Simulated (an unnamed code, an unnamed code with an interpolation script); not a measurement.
Rows from a G0W0 calculation on ZnGeP2 (I-42d) (unnamed code; G0W0 on LDA, plane waves, PAW; PAW set soft_1; 4×4×4 mesh, 669 empty bands, screening to 150 eV, PAW set soft_1 files), in eV. Spin-orbit coupling is left out.

The database entry behind the starting cell differs from later determinations by our own check (c about 0.5 % long), so it need not match the best structure at ambient conditions.

| row | k | band | start | Σx | Σc at the solution | Vxc |
| --- | --- | --- | --- | --- | --- | --- |
| A | Γ | c2 | 8.336 | -7.726 | -3.749 | -11.664 |
| B | Γ | c1 | 8.261 | -11.272 | -4.148 | -15.925 |
| C | Γ | c4 | 10.101 | -8.289 | -4.459 | -13.105 |
| D | Γ | c3 | 8.664 | -8.640 | -3.953 | -12.910 |
| E | Γ | v2 | 6.907 | -17.812 | 1.152 | -16.262 |
| F | Γ | v1 | 6.964 | -17.847 | 1.176 | -16.269 |

Work out each quasiparticle level and how far it moved.

The quasiparticle equation reads E = start + Σx + Σc(E) − Vxc.

| row | E (eV) | shift (eV) |
| --- | --- | --- |
| A | 8.525 | +0.189 |
| B | 8.765 | +0.504 |
| C | 10.458 | +0.357 |
| D | 8.980 | +0.317 |
| E | 6.510 | −0.397 |
| F | 6.562 | −0.402 |

The gap over the computed points goes from 1.24 eV to 1.96 eV.

Limits: not at the basis limit; no spin-orbit coupling.

Run time: 2.7 min on 1 × NVIDIA H100 80GB HBM3 (shared by up to 6 runs) with 3 threads of AMD EPYC 7R13 (Zen 3), shared host (unnamed code, G0W0, LDA, ZnGeP2, 8 atoms, k-mesh 4×4×4, cutoff 420 eV, 669 empty bands, screening cutoff 150 eV, contour deformation).

[Runs of the session that timed out or met a known fault of the program may be left out.]

[Hosts, paths, dates, database ids (printed as entryN), source tags and the programs' standing remarks are cut or masked in the printed files.]
